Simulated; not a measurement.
**Charge state −1 of N_i (4-fold void) in Si3N4 (P6_3/m)**

One charge state (−1) of a self-interstitial in Si3N4 (P6_3/m), run in a cell of 126 host atoms with 1 N put in.

Main program and level: unnamed code; plane-wave PAW DFT, PBEsol and r2SCAN; relaxation and single points of a defect supercell at fixed charge in a uniform background.

## (1) The structure

The cell holds 127 atoms: 54 Si and 73 N. Its edges and angles: a = 13.206 Å, b = 13.206 Å, c = 8.731 Å, α = 90.0°, β = 90.0°, γ = 120.0°. It derives from Si3N4 (space group P6_3/m). Nearest the centre at fractional (0.354, 0.639, 0.218): N127 at 0.00 Å, N25 at 2.21 Å, Si2 at 2.21 Å, N29 at 2.21 Å, N35 at 2.21 Å, N71 at 2.54 Å, Si5 at 2.58 Å, Si11 at 2.85 Å. The cell carries charge −1.

Known beforehand: the electronic dielectric constant, (4.29, 4.29, 4.37), and the static one, (8.29, 8.29, 8.25), from a response run on this crystal (DFPT, PBEsol) at that run's own cell.

The cell's shortest repeat is 8.7 Å.

## (2) Geometry, PBEsol

Each atom starts 0.05 Å or so off its site in a random direction. Forces are taken at one point at (¼, ¼, ¼). The cell holds 1 electron more than the neutral one, with a uniform background that keeps it neutral on the whole.

File qm1.relax/input.yaml:

```yaml
crystal:
  lattice:
    - [11.43668588, 6.60297367, 0.0]
    - [-11.43668588, 6.60297367, 0.0]
    - [0.0, 0.0, 8.73076733]
  atoms:
    - { symbol: Si, position: [0.01950046, 0.80655545, 0.25] }
    - { symbol: Si, position: [0.3528338, 0.47322211, 0.25] }
    - { symbol: Si, position: [0.68616713, 0.13988878, 0.25] }
    - { symbol: Si, position: [0.21294502, 0.01950046, 0.08333333] }
    - { symbol: Si, position: [0.54627835, 0.68616713, 0.08333333] }
    - { symbol: Si, position: [0.87961168, 0.3528338, 0.08333333] }
    - { symbol: Si, position: [0.13988878, 0.45372165, 0.08333333] }
    - { symbol: Si, position: [0.47322211, 0.12038832, 0.08333333] }
    - { symbol: Si, position: [0.80655545, 0.78705498, 0.08333333] }
    - { symbol: Si, position: [0.19344455, 0.21294502, 0.25] }
    - { symbol: Si, position: [0.52677789, 0.87961168, 0.25] }
    - { symbol: Si, position: [0.86011122, 0.54627835, 0.25] }
    - { symbol: Si, position: [0.12038832, 0.6471662, 0.25] }
    - { symbol: Si, position: [0.45372165, 0.31383287, 0.25] }
    - { symbol: Si, position: [0.78705498, 0.98049954, 0.25] }
    - { symbol: Si, position: [0.31383287, 0.86011122, 0.08333333] }
    - { symbol: Si, position: [0.6471662, 0.52677789, 0.08333333] }
    - { symbol: Si, position: [0.98049954, 0.19344455, 0.08333333] }
    - { symbol: "N", position: [0.0, 0.66666667, 0.25] }
    - { symbol: "N", position: [0.33333333, 0.33333333, 0.25] }
    - { symbol: "N", position: [0.66666667, 0.0, 0.25] }
    - { symbol: "N", position: [0.0, 0.33333333, 0.08333333] }
    - { symbol: "N", position: [0.33333333, 0.0, 0.08333333] }
    - { symbol: "N", position: [0.66666667, 0.66666667, 0.08333333] }
    - { symbol: "N", position: [0.21345843, 0.45653274, 0.25] }
    - { symbol: "N", position: [0.54679176, 0.12319941, 0.25] }
    - { symbol: "N", position: [0.8801251, 0.78986608, 0.25] }
    - { symbol: "N", position: [0.09025902, 0.8801251, 0.08333333] }
    - { symbol: "N", position: [0.42359235, 0.54679176, 0.08333333] }
    - { symbol: "N", position: [0.75692569, 0.21345843, 0.08333333] }
    - { symbol: "N", position: [0.12319941, 0.57640765, 0.08333333] }
    - { symbol: "N", position: [0.45653274, 0.24307431, 0.08333333] }
    - { symbol: "N", position: [0.78986608, 0.90974098, 0.08333333] }
    - { symbol: "N", position: [0.21013392, 0.09025902, 0.25] }
    - { symbol: "N", position: [0.54346726, 0.75692569, 0.25] }
    - { symbol: "N", position: [0.87680059, 0.42359235, 0.25] }
    - { symbol: "N", position: [0.1198749, 0.21013392, 0.08333333] }
    - { symbol: "N", position: [0.45320824, 0.87680059, 0.08333333] }
    - { symbol: "N", position: [0.78654157, 0.54346726, 0.08333333] }
    - { symbol: "N", position: [0.24307431, 0.78654157, 0.25] }
    - { symbol: "N", position: [0.57640765, 0.45320824, 0.25] }
    - { symbol: "N", position: [0.90974098, 0.1198749, 0.25] }
    - { symbol: Si, position: [0.01950046, 0.80655545, 0.58333333] }
    - { symbol: Si, position: [0.3528338, 0.47322211, 0.58333333] }
    - { symbol: Si, position: [0.68616713, 0.13988878, 0.58333333] }
    - { symbol: Si, position: [0.21294502, 0.01950046, 0.41666667] }
    - { symbol: Si, position: [0.54627835, 0.68616713, 0.41666667] }
    - { symbol: Si, position: [0.87961168, 0.3528338, 0.41666667] }
    - { symbol: Si, position: [0.13988878, 0.45372165, 0.41666667] }
    - { symbol: Si, position: [0.47322211, 0.12038832, 0.41666667] }
    - { symbol: Si, position: [0.80655545, 0.78705498, 0.41666667] }
    - { symbol: Si, position: [0.19344455, 0.21294502, 0.58333333] }
    - { symbol: Si, position: [0.52677789, 0.87961168, 0.58333333] }
    - { symbol: Si, position: [0.86011122, 0.54627835, 0.58333333] }
    - { symbol: Si, position: [0.12038832, 0.6471662, 0.58333333] }
    - { symbol: Si, position: [0.45372165, 0.31383287, 0.58333333] }
    - { symbol: Si, position: [0.78705498, 0.98049954, 0.58333333] }
    - { symbol: Si, position: [0.31383287, 0.86011122, 0.41666667] }
    - { symbol: Si, position: [0.6471662, 0.52677789, 0.41666667] }
    - { symbol: Si, position: [0.98049954, 0.19344455, 0.41666667] }
    - { symbol: "N", position: [0.0, 0.66666667, 0.58333333] }
    - { symbol: "N", position: [0.33333333, 0.33333333, 0.58333333] }
    - { symbol: "N", position: [0.66666667, 0.0, 0.58333333] }
    - { symbol: "N", position: [0.0, 0.33333333, 0.41666667] }
    - { symbol: "N", position: [0.33333333, 0.0, 0.41666667] }
    - { symbol: "N", position: [0.66666667, 0.66666667, 0.41666667] }
    - { symbol: "N", position: [0.21345843, 0.45653274, 0.58333333] }
    - { symbol: "N", position: [0.54679176, 0.12319941, 0.58333333] }
    - { symbol: "N", position: [0.8801251, 0.78986608, 0.58333333] }
    - { symbol: "N", position: [0.09025902, 0.8801251, 0.41666667] }
    - { symbol: "N", position: [0.42359235, 0.54679176, 0.41666667] }
    - { symbol: "N", position: [0.75692569, 0.21345843, 0.41666667] }
    - { symbol: "N", position: [0.12319941, 0.57640765, 0.41666667] }
    - { symbol: "N", position: [0.45653274, 0.24307431, 0.41666667] }
    - { symbol: "N", position: [0.78986608, 0.90974098, 0.41666667] }
    - { symbol: "N", position: [0.21013392, 0.09025902, 0.58333333] }
    - { symbol: "N", position: [0.54346726, 0.75692569, 0.58333333] }
    - { symbol: "N", position: [0.87680059, 0.42359235, 0.58333333] }
    - { symbol: "N", position: [0.1198749, 0.21013392, 0.41666667] }
    - { symbol: "N", position: [0.45320824, 0.87680059, 0.41666667] }
    - { symbol: "N", position: [0.78654157, 0.54346726, 0.41666667] }
    - { symbol: "N", position: [0.24307431, 0.78654157, 0.58333333] }
    - { symbol: "N", position: [0.57640765, 0.45320824, 0.58333333] }
    - { symbol: "N", position: [0.90974098, 0.1198749, 0.58333333] }
    - { symbol: Si, position: [0.01950046, 0.80655545, 0.91666667] }
    - { symbol: Si, position: [0.3528338, 0.47322211, 0.91666667] }
    - { symbol: Si, position: [0.68616713, 0.13988878, 0.91666667] }
    - { symbol: Si, position: [0.21294502, 0.01950046, 0.75] }
    - { symbol: Si, position: [0.54627835, 0.68616713, 0.75] }
    - { symbol: Si, position: [0.87961168, 0.3528338, 0.75] }
    - { symbol: Si, position: [0.13988878, 0.45372165, 0.75] }
    - { symbol: Si, position: [0.47322211, 0.12038832, 0.75] }
    - { symbol: Si, position: [0.80655545, 0.78705498, 0.75] }
    - { symbol: Si, position: [0.19344455, 0.21294502, 0.91666667] }
    - { symbol: Si, position: [0.52677789, 0.87961168, 0.91666667] }
    - { symbol: Si, position: [0.86011122, 0.54627835, 0.91666667] }
    - { symbol: Si, position: [0.12038832, 0.6471662, 0.91666667] }
    - { symbol: Si, position: [0.45372165, 0.31383287, 0.91666667] }
    - { symbol: Si, position: [0.78705498, 0.98049954, 0.91666667] }
    - { symbol: Si, position: [0.31383287, 0.86011122, 0.75] }
    - { symbol: Si, position: [0.6471662, 0.52677789, 0.75] }
    - { symbol: Si, position: [0.98049954, 0.19344455, 0.75] }
    - { symbol: "N", position: [0.0, 0.66666667, 0.91666667] }
    - { symbol: "N", position: [0.33333333, 0.33333333, 0.91666667] }
    - { symbol: "N", position: [0.66666667, 0.0, 0.91666667] }
    - { symbol: "N", position: [0.0, 0.33333333, 0.75] }
    - { symbol: "N", position: [0.33333333, 0.0, 0.75] }
    - { symbol: "N", position: [0.66666667, 0.66666667, 0.75] }
    - { symbol: "N", position: [0.21345843, 0.45653274, 0.91666667] }
    - { symbol: "N", position: [0.54679176, 0.12319941, 0.91666667] }
    - { symbol: "N", position: [0.8801251, 0.78986608, 0.91666667] }
    - { symbol: "N", position: [0.09025902, 0.8801251, 0.75] }
    - { symbol: "N", position: [0.42359235, 0.54679176, 0.75] }
    - { symbol: "N", position: [0.75692569, 0.21345843, 0.75] }
    - { symbol: "N", position: [0.12319941, 0.57640765, 0.75] }
    - { symbol: "N", position: [0.45653274, 0.24307431, 0.75] }
    - { symbol: "N", position: [0.78986608, 0.90974098, 0.75] }
    - { symbol: "N", position: [0.21013392, 0.09025902, 0.91666667] }
    - { symbol: "N", position: [0.54346726, 0.75692569, 0.91666667] }
    - { symbol: "N", position: [0.87680059, 0.42359235, 0.91666667] }
    - { symbol: "N", position: [0.1198749, 0.21013392, 0.75] }
    - { symbol: "N", position: [0.45320824, 0.87680059, 0.75] }
    - { symbol: "N", position: [0.78654157, 0.54346726, 0.75] }
    - { symbol: "N", position: [0.24307431, 0.78654157, 0.91666667] }
    - { symbol: "N", position: [0.57640765, 0.45320824, 0.91666667] }
    - { symbol: "N", position: [0.90974098, 0.1198749, 0.91666667] }
    - { symbol: "N", position: [0.353657, 0.639349, 0.218405] }
  host:
    repeats: [1, 1, 3]
    atoms:
      - { symbol: Si, position: [0.01950046, 0.80655545, 0.75] }
      - { symbol: Si, position: [0.3528338, 0.47322211, 0.75] }
      # ... 40 more atoms of the perfect host
total_charge: -1
basis:
  ecutwfc: 420
  xc_grid: 2
hamiltonian:
  xc: pbesol
  pseudopotentials: { kind: paw, paw: { folder: soft_1 }, xc_functional: pbe }
kpoints:
  mp_grid: { grid: [1, 1, 1], shift: [0.25, 0.25, 0.25] }
scf:
  occupations: { method: fixed }
  max_iter: 100
output:
  forces: true
  charged_corrections:
    epsilon: [4.29, 4.29, 4.37]
    static_epsilon: [8.29, 8.29, 8.25]
    defect_position: [0.353657, 0.639349, 0.218405]
relax:
  f_tol: 0.02
  max_steps: 80
  random_displacement: { amplitude: 0.05, seed: 7365 }
checkpoint:
  write: "../qm1.relax.run"
  compress: false
  write_wavefunctions: true
  write_every: 100000
```

Command:

```sh
> dft run input.yaml --threads 4 --pin off --max-ram 15073MiB --backend cpu --events-out ev --progress --plain --runs-dir out
```

Numbers of over 12 decimals in the logs are rounded to 6 here.

Log:

```text
[... repeated set-up lines and file paths are left out, and long positions are rounded to six places ...]
Engine: dft, aarch64-unknown-linux-gnu
Pseudopotentials: kind: paw
Pseudopotential: Si, paw, valence charge 4, recommended cutoff 420 eV (normal), soft_1/Si.paw
Pseudopotential: N, paw, valence charge 5, recommended cutoff 420 eV (normal), soft_1/N.paw
Functional definition: PBEsol
  exchange = pbesol_x
  correlation = pbesol_c
Crystal: 127 atoms, lattice volume = 1318.628 Å³
Basis set: ecut = 420 eV, 25805 PW (Γ), exchange–correlation on 180×180×120 points (8 copies of the dense FFT grid, shifted against one another)
Bands: 418, of which v1, the nominal top of the filled ones, is band 291 counted from 1 (290 counted from 0)
Symmetry: 1 space group operations
k-points: 1
Non-local potential: Si, projectors of the file, l = 0: 2, l = 1: 2, l = 2: 1
Non-local potential: N, projectors of the file, l = 0: 2, l = 1: 2, l = 2: 1
PAW form: soft (Blöchl's): semilocal exchange-correlation on the pseudo side does not see the compensation charge
PAW frozen core: Si, regenerated for the run's functional, and the local potential with it (the file was generated under x = pbe(κ = 0.804, μ = 0.219515), c = pbe(β = 0.066725))
PAW frozen core: N, regenerated for the run's functional, and the local potential with it (the file was generated under x = pbe(κ = 0.804, μ = 0.219515), c = pbe(β = 0.066725))
PAW one-centre angular grid: Si, 110 points (default); XC on 64 Gauss nodes
PAW one-centre angular grid: N, 110 points (default); XC on 64 Gauss nodes
Initial density: superposition of atomic densities (chi_scale 0.1, normalization cell, long waves kept (reshape's long-wave potential 0.18 eV rms))
Initial wavefunctions: pseudopotential atomic-orbital guess
Functional: x = pbesol(κ = 0.804, μ = 0.123457), c = pbesol(β = 0.046)
SCF iter   1: F=—  HF=-61414.016529 eV  |F-HF|=—  |Δ(HF+E_count)|=         —  Δρ=1.47e-1  dr2=2.97e2  ethr=3.10e-3  ⟨swp⟩=7.0  Hψ=1662  notcnv=0  defer=123
preconditioner: auto → Resta (q_TF=auto, 2.381 Å⁻¹)  ε∞=3.6  [insulator: Δε(μ)=0.666 eV  Ē_g=15.289 eV  n_scr=282 (ndim 8)  ℏωp=24.7 eV  f_vac=0.009  ε∞_Penn≈3.6]
SCF iter   2: F=—  HF=-61324.356855 eV  |F-HF|=—  |Δ(HF+E_count)|=    8.97e1  Δρ=4.86e-2  dr2=1.76e1  ethr=3.10e-3  ⟨swp⟩=4.0  Hψ=945  notcnv=0  defer=124
SCF iter   3: F=—  HF=-61320.668326 eV  |F-HF|=—  |Δ(HF+E_count)|=    3.69e0  Δρ=2.37e-2  dr2=4.00e0  ethr=3.03e-3  ⟨swp⟩=2.0  Hψ=430  notcnv=0  defer=123
SCF iter   4: F=—  HF=-61320.091244 eV  |F-HF|=—  |Δ(HF+E_count)|=   5.77e-1  Δρ=5.23e-3  dr2=3.11e-1  ethr=6.88e-4  ⟨swp⟩=3.0  Hψ=517  notcnv=0  defer=125
SCF iter   5: F=—  HF=-61320.083769 eV  |F-HF|=—  |Δ(HF+E_count)|=   7.47e-3  Δρ=1.05e-2  dr2=5.49e-1  ethr=5.34e-5  ⟨swp⟩=4.0  Hψ=654  notcnv=0  defer=125
SCF iter   6: F=—  HF=-61320.083906 eV  |F-HF|=—  |Δ(HF+E_count)|=   1.37e-4  Δρ=6.83e-3  dr2=2.25e-1  ethr=5.34e-5  ⟨swp⟩=2.0  Hψ=514  notcnv=0  defer=124
SCF iter   7: F=—  HF=-61320.083971 eV  |F-HF|=—  |Δ(HF+E_count)|=   6.52e-5  Δρ=2.11e-3  dr2=3.13e-2  ethr=3.87e-5  ⟨swp⟩=3.0  Hψ=516  notcnv=0  defer=124
SCF iter   8: F=—  HF=-61320.084312 eV  |F-HF|=—  |Δ(HF+E_count)|=   3.41e-4  Δρ=1.66e-3  dr2=1.50e-2  ethr=5.38e-6  ⟨swp⟩=2.0  Hψ=430  notcnv=0  defer=125
SCF iter   9: F=—  HF=-61320.084249 eV  |F-HF|=—  |Δ(HF+E_count)|=   6.32e-5  Δρ=6.89e-4  dr2=3.93e-3  ethr=2.58e-6  ⟨swp⟩=2.0  Hψ=515  notcnv=0  defer=124
SCF iter  10: F=—  HF=-61320.083911 eV  |F-HF|=—  |Δ(HF+E_count)|=   3.38e-4  Δρ=2.42e-4  dr2=3.40e-4  ethr=6.75e-7  ⟨swp⟩=3.0  Hψ=520  notcnv=0  defer=124
SCF iter  11: F=—  HF=-61320.083966 eV  |F-HF|=—  |Δ(HF+E_count)|=   5.46e-5  Δρ=6.77e-5  dr2=4.61e-5  ethr=5.84e-8  ⟨swp⟩=2.0  Hψ=637  notcnv=0  defer=125
SCF iter  12: F=—  HF=-61320.083972 eV  |F-HF|=—  |Δ(HF+E_count)|=   6.77e-6  Δρ=6.84e-5  dr2=2.12e-5  ethr=1.72e-9  ⟨swp⟩=5.0  Hψ=1231  notcnv=0
SCF iter  13: F=-61320.083969 eV  HF=-61320.083972 eV  |F-HF|=3.41e-6  |Δ(HF+E_count)|=   1.56e-7  Δρ=3.58e-5  dr2=6.97e-6  ethr=1.72e-9  ⟨swp⟩=5.0  Hψ=1062  notcnv=0
SCF 1 converged in 13 iterations: F = -61320.083969 eV  dr2 = 6.97e-6
  greatest PAW one-centre occupation: 0.843 electrons in one spin orbital (limit 2), on the N atom at site 126 (counted from 0), in its partial waves of l = 0
relax step   1: F+E_penalty+E_count = -61320.08396882 eV  Δ(F+E_penalty+E_count) = +0.000e0 eV  max|allowed force component| = 4.179e0 eV/Å  Δτ_max = 0.0000 Å  (13 SCF iters, dr2 threshold 1.00e-5 eV, accepted)
[...]
relax step   2: F+E_penalty+E_count = -61324.52929801 eV  Δ(F+E_penalty+E_count) = -4.445e0 eV  max|allowed force component| = 2.582e0 eV/Å  Δτ_max = 0.1998 Å  (6 SCF iters, dr2 threshold 1.00e-4 eV, accepted)
relax step   3: F+E_penalty+E_count = -61327.19263919 eV  Δ(F+E_penalty+E_count) = -2.663e0 eV  max|allowed force component| = 7.916e-1 eV/Å  Δτ_max = 0.1954 Å  (7 SCF iters, dr2 threshold 1.00e-4 eV, accepted)
relax step   4: F+E_penalty+E_count = -61327.42827432 eV  Δ(F+E_penalty+E_count) = -2.356e-1 eV  max|allowed force component| = 7.671e-1 eV/Å  Δτ_max = 0.0711 Å  (6 SCF iters, dr2 threshold 5.89e-5 eV, accepted)
[...]
relax step  14: F+E_penalty+E_count = -61327.92935010 eV  Δ(F+E_penalty+E_count) = -7.164e-2 eV  max|allowed force component| = 5.162e-1 eV/Å  Δτ_max = 0.1450 Å  (6 SCF iters, dr2 threshold 3.44e-5 eV, accepted)
relax step  15: F+E_penalty+E_count = -61328.28097429 eV  Δ(F+E_penalty+E_count) = -3.516e-1 eV  max|allowed force component| = 7.633e-1 eV/Å  Δτ_max = 0.2000 Å  (6 SCF iters, dr2 threshold 1.00e-4 eV, accepted)
relax step  16: F+E_penalty+E_count = -61328.10351977 eV  Δ(F+E_penalty+E_count) = +1.775e-1 eV  max|allowed force component| = 3.458e0 eV/Å  Δτ_max = 0.1971 Å  (6 SCF iters, dr2 threshold 1.00e-4 eV, rejected (line search))
relax step  17: F+E_penalty+E_count = -61328.34683973 eV  Δ(F+E_penalty+E_count) = -6.587e-2 eV  max|allowed force component| = 7.595e-1 eV/Å  Δτ_max = 0.0985 Å  (9 SCF iters, accepted)
relax step  18: F+E_penalty+E_count = -61328.38721927 eV  Δ(F+E_penalty+E_count) = -4.038e-2 eV  max|allowed force component| = 3.663e-1 eV/Å  Δτ_max = 0.0641 Å  (5 SCF iters, dr2 threshold 1.00e-4 eV, accepted)
relax step  19: F+E_penalty+E_count = -61328.39834888 eV  Δ(F+E_penalty+E_count) = -1.113e-2 eV  max|allowed force component| = 1.776e-1 eV/Å  Δτ_max = 0.0477 Å  (5 SCF iters, dr2 threshold 3.12e-5 eV, accepted)
relax step  20: F+E_penalty+E_count = -61328.39898573 eV  Δ(F+E_penalty+E_count) = -6.368e-4 eV  max|allowed force component| = 2.427e-1 eV/Å  Δτ_max = 0.0461 Å  (6 SCF iters, dr2 threshold 7.33e-6 eV, accepted)
relax step  21: F+E_penalty+E_count = -61328.40664721 eV  Δ(F+E_penalty+E_count) = -7.661e-3 eV  max|allowed force component| = 4.023e-2 eV/Å  Δτ_max = 0.0274 Å  (5 SCF iters, dr2 threshold 1.38e-5 eV, accepted)
relax step  22: F+E_penalty+E_count = -61328.40699001 eV  Δ(F+E_penalty+E_count) = -3.428e-4 eV  max|allowed force component| = 3.665e-2 eV/Å  Δτ_max = 0.0070 Å  (6 SCF iters, accepted)
[...]
relax step  23: F+E_penalty+E_count = -61328.40712011 eV  Δ(F+E_penalty+E_count) = -1.301e-4 eV  max|allowed force component| = 1.304e-2 eV/Å  Δτ_max = 0.0026 Å  (5 SCF iters, accepted)
NSCF: frozen V_eff on 1 k-points
the band table was solved once a step of the walk had ended and its energy, with any forces and stress, was formed, with the checks that follow a solve (2173 applications of the Hamiltonian). They found nothing against the state; [...]
SCF converged after 5 iterations
Free energy (F): -61328.407120 eV
Harris-Foulkes:  -61328.407120 eV  (|F-HF|=4.38e-8)
Internal energy: -61328.407120 eV  (E = F + TS)
E sigma→0 (E₀):  -61328.407120 eV
Fermi energy:    8.813341 eV
--- Per-component energies (eV) ---
  E_band       = 534.560938
  E_kinetic    = 12099.947248
  E_local      = -18299.167275  (includes V_loc(G=0)·N_el)
  E_nonlocal   = 3710.803888
  E_hartree    = 6431.876251
  E_xc         = -7444.754858
  E_vxc        = -8222.125638  (∫ρ·V_xc dr)
  E_paw        = -35918.588282  (= ΣΔE_a)
  E_vpaw       = -1618.717028  (= ΣTr[D̂ρ^β])
  E_aug_tail   = 0.065436  (compensation charges beyond the density's cutoff)
  E_ewald      = -21912.345019
  E_core_change = 3.755491  (= ΣΔE_core)
  E_smearing   = -0.000000  (= −TS)
  E_closure    = -0.000000  (closes the sum)
  E_deformation_potential = -16.361172  (in the stress; not in F)
  Σ components = -61328.407120   (vs F -61328.407120, Δ=0.00e0)
--- Forces (eV/Å), atoms counted from 1 ---
  atom   1  Si     0.00044203     0.00084207    -0.00011809
  atom   2  Si    -0.00652532     0.00372410     0.00281906
  [... 2 atoms left out ...]
  atom   5  Si    -0.00480590     0.00251861    -0.00096136
  [... 1 atom left out ...]
  atom   7  Si     0.00088555    -0.00053541     0.00303686
  [... 3 atoms left out ...]
  atom  11  Si     0.00200278    -0.00273625    -0.00050690
  [... 13 atoms left out ...]
  atom  25  N     -0.00067714    -0.00094160    -0.00024540
  [... 3 atoms left out ...]
  atom  29  N      0.00312416    -0.01103892    -0.01304295
  [... 5 atoms left out ...]
  atom  35  N     -0.00169891     0.00307030    -0.00254112
  [... 11 atoms left out ...]
  atom  47  Si    -0.00074946     0.00215928     0.00626143
  [... 23 atoms left out ...]
  atom  71  N      0.00227221    -0.00605601     0.00883139
  [... 55 atoms left out ...]
  atom 127  N     -0.00360769     0.00334826    -0.00283261
  max |Σ_I F_I| component: 8.79e-5 eV/Å
--- Charged-cell corrections in eV (Makov–Payne, q = -1.000 e, ε = [8.290, 8.290, 8.250]) ---
  F (periodic)     = -61328.407120  (uncorrected; the corrections below are reported, never added to it)
  E_corr1          = +0.218289  (monopole, q²α_M/2ε̄L, of the cell on which ε is isotropic)
  F Makov-Payne    = -61328.188831  (F + E_corr1; no measured alignment; for a localised charge, not one spread in a band: unchecked)
  no potential alignment in this run, which stands beside a crystal: run the host's input off dft write-host-input, and read the two finished runs by dft place-levels (neither reads a slab, a wire or a sheet, whose cell leaves a vacuum)
--- Band table (eV) ---
  k-point 0: bands = ["-10.1652", "-9.7543", "-9.6424", "-9.4465", [... 410 left out ...] "17.2219", "17.2482", "17.2609", "17.2847"]
--- Relaxed structure (23 steps of the walk, 22 accepted, 0 SCFs on fresh bases) ---
  F+E_penalty+E_count = -61328.40712011 eV   max|allowed force component| = 1.304e-2 eV/Å
  atoms:
    - { symbol: Si, position: [0.017965, 0.805933, 0.250447] }
    - { symbol: Si, position: [0.364318, 0.498228, 0.243075] }
    [... 2 atoms left out ...]
    - { symbol: Si, position: [0.527341, 0.673261, 0.080093] }
    [... 1 atom left out ...]
    - { symbol: Si, position: [0.141055, 0.454167, 0.082263] }
    [... 3 atoms left out ...]
    - { symbol: Si, position: [0.526293, 0.884490, 0.256103] }
    [... 13 atoms left out ...]
    - { symbol: N, position: [0.213902, 0.456706, 0.247711] }
    [... 3 atoms left out ...]
    - { symbol: N, position: [0.434469, 0.521513, 0.062490] }
    [... 5 atoms left out ...]
    - { symbol: N, position: [0.545102, 0.762368, 0.269204] }
    [... 11 atoms left out ...]
    - { symbol: Si, position: [0.549511, 0.686073, 0.430699] }
    [... 23 atoms left out ...]
    - { symbol: N, position: [0.431353, 0.545677, 0.424194] }
    [... 55 atoms left out ...]
    - { symbol: N, position: [0.421241, 0.668217, 0.201090] }
```

The job ended after 11 min (4 threads of Arm Neoverse V2, shared host; peak memory 3.1 GiB).

(Continued in part 2 of 2.)

[Logs are printed without paths, hosts, clocks, repeated set-up lines and the standing remarks that a program may print on its own settings, such as how far it seeks lower states.]

[Hosts, paths, dates, database ids (printed as entryN), source tags and the programs' standing remarks are cut or masked in the printed files.]

[A defect's name tells the site on which it was built; relaxed atoms can leave that site.]

[For some hosts the program warned that the k-mesh of the response run may be too coarse for force constants and the static dielectric constant; such warnings are not shown here.]
